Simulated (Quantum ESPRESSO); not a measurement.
# The valence band of MgSe as photoemission sees it, part 15 of 18

Wanted: projected DOS of MgSe, weighted into photoemission and X-ray emission spectra, at several levels of theory.

Quantum ESPRESSO 7.5; DFT, PBEsol, plane waves, ultrasoft GBRV pseudopotentials, scalar-relativistic (the session's first sound run).

So far. Step 6 (With spin–orbit coupling: self-consistent run): The run ends at a pressure of 0.06 GPa. Step 10 (Another volume: self-consistent run): The run ends at a pressure of 2.83 GPa.

The database entry behind the starting cell differs from later determinations by our own check (0.1 to 0.3 % short, probably kX units), so it need not match the best structure at ambient conditions.

### 16. Projected DOS and spectra

Level of this step: DFT, PBEsol, plane waves, ultrasoft GBRV pseudopotentials, scalar-relativistic; changed: diagonalization = "rmm-davidson", ecutrho = 160.0 (Quantum ESPRESSO).

projwfc.x splits the states by atom and shell, which the spectra need, since each shell has its own cross section.

The input, projwfc.in:

```
&projwfc
  prefix = 'pes'
  outdir = './tmp'
  filpdos = 'pes'
  ngauss = 0
  degauss = 0.00735
  DeltaE = 0.05
  Emin = -28.82
  Emax = 19.18
/
```

Started as:

```bash
> OMP_NUM_THREADS=1 mpirun -n 4 projwfc.x -nk 4 -in projwfc.in > projwfc.out
```

What it wrote:

```text
[banner, memory and clock lines left out]
Program PROJWFC v.7.5 starts

          URL

     ./tmp/pes.save/

     IMPORTANT: XC functional enforced from input :
     Exchange-correlation= PBESOL
                           (   1   4  10   8   0   0   0)
     Any further DFT definition will be discarded
     Please, verify this is what you really want

     G-vector sticks info

     Gaussian broadening (read from input): ngauss,degauss=   0    0.007350

     Calling projwave ....

  Problem Sizes
  natomwfc =            9
  nbnd     =           16
  nkstot   =          104
  npwx     =         1211
  nkb      =           37

     Atomic states used for projection
     (read from pseudopotential files):

     state #   1: atom   1 (Se ), wfc  1 (l=0 m= 1)
     state #   2: atom   1 (Se ), wfc  2 (l=1 m= 1)
     state #   3: atom   1 (Se ), wfc  2 (l=1 m= 2)
     state #   4: atom   1 (Se ), wfc  2 (l=1 m= 3)
     state #   5: atom   2 (Mg ), wfc  1 (l=0 m= 1)
     state #   6: atom   2 (Mg ), wfc  2 (l=1 m= 1)
     state #   7: atom   2 (Mg ), wfc  2 (l=1 m= 2)
     state #   8: atom   2 (Mg ), wfc  2 (l=1 m= 3)
     state #   9: atom   2 (Mg ), wfc  3 (l=0 m= 1)

 k =   0.0000000000  0.0000000000  0.0000000000
==== e(   1) =   -68.84921 eV ====
     psi = 0.997*[#   5]+0.003*[#   9]
    |psi|^2 = 1.000
==== e(   2) =   -35.80460 eV ====
     psi = 0.333*[#   6]+0.333*[#   7]+0.333*[#   8]
    |psi|^2 = 1.000
==== e(   3) =   -35.80460 eV ====
     psi = 0.333*[#   6]+0.333*[#   7]+0.333*[#   8]
    |psi|^2 = 1.000
==== e(   4) =   -35.80460 eV ====
     psi = 0.333*[#   6]+0.333*[#   7]+0.333*[#   8]
    |psi|^2 = 1.000
==== e(   5) =    -6.84484 eV ====
     psi = 0.614*[#   1]+0.383*[#   9]+0.002*[#   5]
    |psi|^2 = 1.000
==== e(   6) =     6.12969 eV ====
     psi = 0.328*[#   2]+0.328*[#   3]+0.328*[#   4]
    |psi|^2 = 0.985
==== e(   7) =     6.12969 eV ====
     psi = 0.328*[#   2]+0.328*[#   3]+0.328*[#   4]
    |psi|^2 = 0.985
==== e(   8) =     6.12969 eV ====
     psi = 0.328*[#   2]+0.328*[#   3]+0.328*[#   4]
    |psi|^2 = 0.985
==== e(   9) =     8.62779 eV ====
     psi = 0.613*[#   9]+0.385*[#   1]
    |psi|^2 = 0.999
==== e(  10) =    13.47327 eV ====

    |psi|^2 = 0.000
==== e(  11) =    13.47327 eV ====

    |psi|^2 = 0.000
==== e(  12) =    13.47327 eV ====

    |psi|^2 = 0.000
==== e(  13) =    16.09593 eV ====

    |psi|^2 = 0.000
==== e(  14) =    16.09593 eV ====

    |psi|^2 = 0.000
==== e(  15) =    16.91861 eV ====

    |psi|^2 = 0.000
==== e(  16) =    17.32671 eV ====
     psi = 0.004*[#   2]+0.004*[#   3]+0.004*[#   4]
    |psi|^2 = 0.013

 k =   0.0505076272  0.0505076272 -0.0505076272
[...]
psi = 0.997*[#   5]+0.003*[#   9]
[...]
psi = 0.333*[#   6]+0.333*[#   7]+0.333*[#   8]
[...]
psi = 0.333*[#   6]+0.333*[#   7]+0.333*[#   8]
[...]
psi = 0.333*[#   6]+0.333*[#   7]+0.333*[#   8]
[...]
psi = 0.623*[#   1]+0.373*[#   9]+0.002*[#   5]
[...]
psi = 0.289*[#   2]+0.289*[#   3]+0.289*[#   4]+0.061*[#   9]+0.055*[#   1]

[...]
psi = 0.328*[#   2]+0.328*[#   3]+0.328*[#   4]
[...]
psi = 0.328*[#   2]+0.328*[#   3]+0.328*[#   4]
[...]
psi = 0.560*[#   9]+0.320*[#   1]+0.036*[#   2]+0.036*[#   3]+0.036*[#   4]

[...]
psi = 0.003*[#   2]+0.003*[#   3]+0.003*[#   4]+0.001*[#   9]
[...]
psi = 0.004*[#   2]+0.004*[#   3]+0.004*[#   4]
[...]
k =   0.1010152545  0.1010152545 -0.1010152545
[...]
psi = 0.996*[#   5]+0.002*[#   9]
[...]
psi = 0.333*[#   6]+0.333*[#   7]+0.333*[#   8]
[...]
psi = 0.651*[#   1]+0.342*[#   9]+0.002*[#   5]+0.002*[#   2]+0.002*[#   3]
          +0.002*[#   4]
[...]
psi = 0.257*[#   2]+0.257*[#   3]+0.257*[#   4]+0.111*[#   9]+0.099*[#   1]
          +0.002*[#   5]
[...]
psi = 0.512*[#   9]+0.239*[#   1]+0.055*[#   2]+0.055*[#   3]+0.055*[#   4]

[...]
psi = 0.027*[#   9]+0.014*[#   2]+0.014*[#   3]+0.014*[#   4]+0.009*[#   1]

[...]
psi = 0.005*[#   9]+0.005*[#   2]+0.005*[#   3]+0.005*[#   4]
[...]
k =   0.1515228817  0.1515228817 -0.1515228817
[...]
psi = 0.996*[#   5]+0.001*[#   2]+0.001*[#   3]+0.001*[#   4]
[...]
psi = 0.700*[#   1]+0.290*[#   9]+0.003*[#   2]+0.003*[#   3]+0.003*[#   4]
          +0.001*[#   5]
[...]
psi = 0.244*[#   2]+0.244*[#   3]+0.244*[#   4]+0.139*[#   9]+0.108*[#   1]
          +0.003*[#   5]
[...]
psi = 0.427*[#   9]+0.156*[#   1]+0.042*[#   2]+0.042*[#   3]+0.042*[#   4]

[...]
psi = 0.130*[#   9]+0.037*[#   2]+0.037*[#   3]+0.037*[#   4]+0.033*[#   1]

[...]
psi = 0.011*[#   9]+0.005*[#   2]+0.005*[#   3]+0.005*[#   4]+0.001*[#   1]

[...]
k =   0.2020305089  0.2020305089 -0.2020305089
[...]
psi = 0.995*[#   5]+0.002*[#   2]+0.002*[#   3]+0.002*[#   4]
[...]
psi = 0.772*[#   1]+0.216*[#   9]+0.003*[#   2]+0.003*[#   3]+0.003*[#   4]

[...]
psi = 0.239*[#   2]+0.239*[#   3]+0.239*[#   4]+0.170*[#   9]+0.093*[#   1]
          +0.003*[#   5]
[...]
psi = 0.315*[#   9]+0.088*[#   1]+0.026*[#   2]+0.026*[#   3]+0.026*[#   4]

[...]
psi = 0.288*[#   9]+0.061*[#   2]+0.061*[#   3]+0.061*[#   4]+0.046*[#   1]

[...]
psi = 0.006*[#   9]+0.002*[#   2]+0.002*[#   3]+0.002*[#   4]
[...]
psi = 0.001*[#   9]
[...]
k =   0.2525381361  0.2525381361 -0.2525381361
[...]
psi = 0.993*[#   5]+0.002*[#   2]+0.002*[#   3]+0.002*[#   4]
[...]
psi = 0.862*[#   1]+0.126*[#   9]+0.002*[#   2]+0.002*[#   3]+0.002*[#   4]

[...]
+0.004*[#   5]
[...]
+0.002*[#   5]
[...]
k =   0.3030457634  0.3030457634 -0.3030457634
[...]
psi = 0.992*[#   5]+0.003*[#   2]+0.003*[#   3]+0.003*[#   4]
[...]
psi = 0.951*[#   1]+0.039*[#   9]
[...]
+0.004*[#   5]
[...]
+0.003*[#   5]
[...]
+0.001*[#   5]
[...]
k =  -0.3535533906 -0.3535533906  0.3535533906
[...]
psi = 0.991*[#   5]+0.003*[#   2]+0.003*[#   3]+0.003*[#   4]
[...]
psi = 0.990*[#   1]
[...]
psi = 0.008*[#   1]
[...]
k =   0.1010152545 -0.0000000000  0.0000000000
[...]
psi = 0.997*[#   5]+0.002*[#   9]
[...]
k =   0.1515228817  0.0505076272 -0.0505076272
[...]
psi = 0.997*[#   5]+0.002*[#   9]
[...]
+0.002*[#   4]
[...]
+0.002*[#   5]
[...]
psi = 0.001*[#   2]+0.001*[#   3]+0.001*[#   4]+0.001*[#   9]
[...]
psi = 0.004*[#   2]+0.004*[#   3]+0.004*[#   4]+0.002*[#   9]
[...]
k =   0.2020305089  0.1010152545 -0.1010152545
[...]
psi = 0.996*[#   5]
[...]
+0.001*[#   5]
[...]
+0.002*[#   5]
[...]
psi = 0.006*[#   9]+0.004*[#   2]+0.004*[#   3]+0.004*[#   4]
[...]
k =   0.2525381361  0.1515228817 -0.1515228817
[...]
psi = 0.995*[#   5]+0.001*[#   2]+0.001*[#   3]+0.001*[#   4]
[...]
+0.003*[#   5]
[...]
psi = 0.004*[#   9]+0.002*[#   2]+0.002*[#   3]+0.002*[#   4]
[...]
k =   0.3030457634  0.2020305089 -0.2020305089
[...]
psi = 0.994*[#   5]+0.002*[#   2]+0.002*[#   3]+0.002*[#   4]
[...]
+0.004*[#   5]
[...]
k =   0.3535533906  0.2525381361 -0.2525381361
[...]
psi = 0.992*[#   5]+0.002*[#   2]+0.002*[#   3]+0.002*[#   4]
[...]
psi = 0.322*[#   2]+0.322*[#   3]+0.322*[#   4]+0.003*[#   1]
[...]
k =  -0.3030457634 -0.4040610178  0.4040610178
[...]
psi = 0.985*[#   1]+0.005*[#   9]
[...]
k =  -0.2525381361 -0.3535533906  0.3535533906
[...]
psi = 0.972*[#   1]+0.017*[#   9]
[...]
psi = 0.996*[#   5]+0.001*[#   9]
[...]
psi = 0.002*[#   9]
[...]
psi = 0.997*[#   5]+0.002*[#   9]
[...]
psi = 0.997*[#   5]+0.001*[#   9]
[...]
psi = 0.996*[#   5]
[...]
psi = 0.001*[#   9]
[...]
psi = 0.003*[#   9]
[...]
psi = 0.003*[#   9]
[...]
psi = 0.996*[#   5]
[...]
psi = 0.001*[#   9]
[...]
psi = 0.001*[#   9]
[...]
psi = 0.001*[#   9]
[...]
psi = 0.006*[#   9]
[...]
psi = 0.004*[#   9]+0.001*[#   1]
[...]
psi = 0.015*[#   9]+0.009*[#   1]
[...]
psi = 0.997*[#   5]
[...]
psi = 0.997*[#   5]
[...]
psi = 0.998*[#   5]
[...]
psi = 0.001*[#   9]
[...]
psi = 0.998*[#   5]
[...]
psi = 0.005*[#   9]+0.001*[#   1]
[...]
psi = 0.997*[#   5]+0.001*[#   9]
[...]
psi = 0.974*[#   1]+0.019*[#   9]
[...]
psi = 0.006*[#   2]+0.006*[#   
[... cut ...]
[...]
psi = 0.999*[#   5]
[...]
psi = 0.999*[#   5]
[...]
psi = 0.945*[#   1]+0.051*[#   9]
[...]
psi = 0.002*[#   9]
[...]
psi = 0.998*[#   5]
[...]
psi = 0.962*[#   1]+0.035*[#   9]
[...]
k =  -0.7071067812  0.0000000000  0.0000000000
[...]
psi = 0.999*[#   5]
[...]
psi = 0.946*[#   1]+0.052*[#   9]
[...]
psi = 0.929*[#   9]+0.050*[#   1]
[...]
k =   0.2020305089  0.1010152545  0.0000000000
[...]
psi = 0.996*[#   5]+0.001*[#   9]
[...]
k =   0.2525381361  0.1515228817 -0.0505076272
[...]
+0.003*[#   5]
[...]
k =   0.3030457634  0.2020305089 -0.1010152545
[...]
+0.003*[#   5]
[...]
k =   0.3535533906  0.2525381361 -0.1515228817
[...]
+0.003*[#   5]
[...]
+0.001*[#   5]
[...]
k =  -0.3030457634 -0.4040610178  0.5050762723
[...]
+0.003*[#   5]
[...]
psi = 0.190*[#   9]+0.025*[#   2]+0.025*[#   3]+0.025*[#   4]+0.002*[#   1]
          +0.001*[#   5]
[...]
psi = 0.353*[#   9]+0.053*[#   2]+0.053*[#   3]+0.053*[#   4]+0.008*[#   1]
          +0.002*[#   5]
[...]
k =  -0.2525381361 -0.3535533906  0.4545686450
[...]
psi = 0.992*[#   5]+0.002*[#   2]+0.002*[#   3]+0.002*[#   4]
[...]
psi = 0.333*[#   6]+0.333*[#   7]+0.333*[#   8]
[...]
psi = 0.333*[#   6]+0.333*[#   7]+0.333*[#   8]
[...]
psi = 0.333*[#   6]+0.333*[#   7]+0.333*[#   8]
[...]
psi = 0.988*[#   1]+0.001*[#   2]+0.001*[#   3]+0.001*[#   4]
[...]
psi = 0.279*[#   9]+0.238*[#   2]+0.238*[#   3]+0.238*[#   4]+0.003*[#   5]

[...]
psi = 0.316*[#   2]+0.316*[#   3]+0.316*[#   4]+0.005*[#   1]
[...]
psi = 0.325*[#   2]+0.325*[#   3]+0.325*[#   4]+0.004*[#   9]
[...]
psi = 0.008*[#   2]+0.008*[#   3]+0.008*[#   4]+0.005*[#   1]
[...]
psi = 0.254*[#   9]+0.031*[#   2]+0.031*[#   3]+0.031*[#   4]+0.002*[#   5]

[...]
psi = 0.004*[#   2]+0.004*[#   3]+0.004*[#   4]
[...]
psi = 0.425*[#   9]+0.060*[#   2]+0.060*[#   3]+0.060*[#   4]+0.003*[#   5]

[...]
psi = 0.005*[#   9]+0.002*[#   2]+0.002*[#   3]+0.002*[#   4]
[...]
psi = 0.014*[#   9]+0.003*[#   2]+0.003*[#   3]+0.003*[#   4]
[...]
k =   0.3030457634  0.1010152545  0.0000000000
==== e(   1) =   -68.84913 eV ====
     psi = 0.996*[#   5]+0.001*[#   2]+0.001*[#   3]+0.001*[#   4]
    |psi|^2 = 1.000
==== e(   2) =   -35.80610 eV ====
     psi = 0.333*[#   6]+0.333*[#   7]+0.333*[#   8]
    |psi|^2 = 1.000
==== e(   3) =   -35.80521 eV ====
     psi = 0.333*[#   6]+0.333*[#   7]+0.333*[#   8]
    |psi|^2 = 1.000
==== e(   4) =   -35.80499 eV ====
     psi = 0.333*[#   6]+0.333*[#   7]+0.333*[#   8]
    |psi|^2 = 1.000
==== e(   5) =    -6.30525 eV ====
     psi = 0.735*[#   1]+0.249*[#   9]+0.005*[#   2]+0.005*[#   3]+0.005*[#   4]

    |psi|^2 = 0.999
==== e(   6) =     3.48955 eV ====
     psi = 0.238*[#   2]+0.238*[#   3]+0.238*[#   4]+0.157*[#   9]+0.118*[#   1]
          +0.002*[#   5]
    |psi|^2 = 0.992
==== e(   7) =     5.09925 eV ====
     psi = 0.319*[#   2]+0.319*[#   3]+0.319*[#   4]
    |psi|^2 = 0.958
==== e(   8) =     5.47043 eV ====
     psi = 0.322*[#   2]+0.322*[#   3]+0.322*[#   4]+0.002*[#   1]+0.001*[#   9]

    |psi|^2 = 0.971
==== e(   9) =    10.7930
```

The job ended after 1 s (4 MPI ranks of Arm Neoverse V2, shared host; 3.8 s of CPU time).

The run finished with changed settings (diagonalization = "rmm-davidson" and ecutrho = 160.0); it serves as a test.

Side by side:

| quantity | this run | sound run | difference |
| --- | --- | --- | --- |
| share of occupied states in no projected shell (of the occupied states in the window) | 0.0203 | 0.0204 | -1.0e-4 |

(Part 15 of 18 ends here.)

[Logs are printed without paths, hosts, clocks, repeated set-up lines and the standing remarks that a program may print on its own settings, such as how far it seeks lower states.]

[Hosts, paths, dates, database ids (printed as entryN), source tags and the programs' standing remarks are cut or masked in the printed files.]

[Maps of the electrostatic potential energy from the unnamed code leave out the sawtooth potential of an applied field or a dipole correction, so their vacuum need not be flat; work functions include it.]

[Peak lists hold at most the 14 tallest peaks of each spectrum; further lines can be left out.]
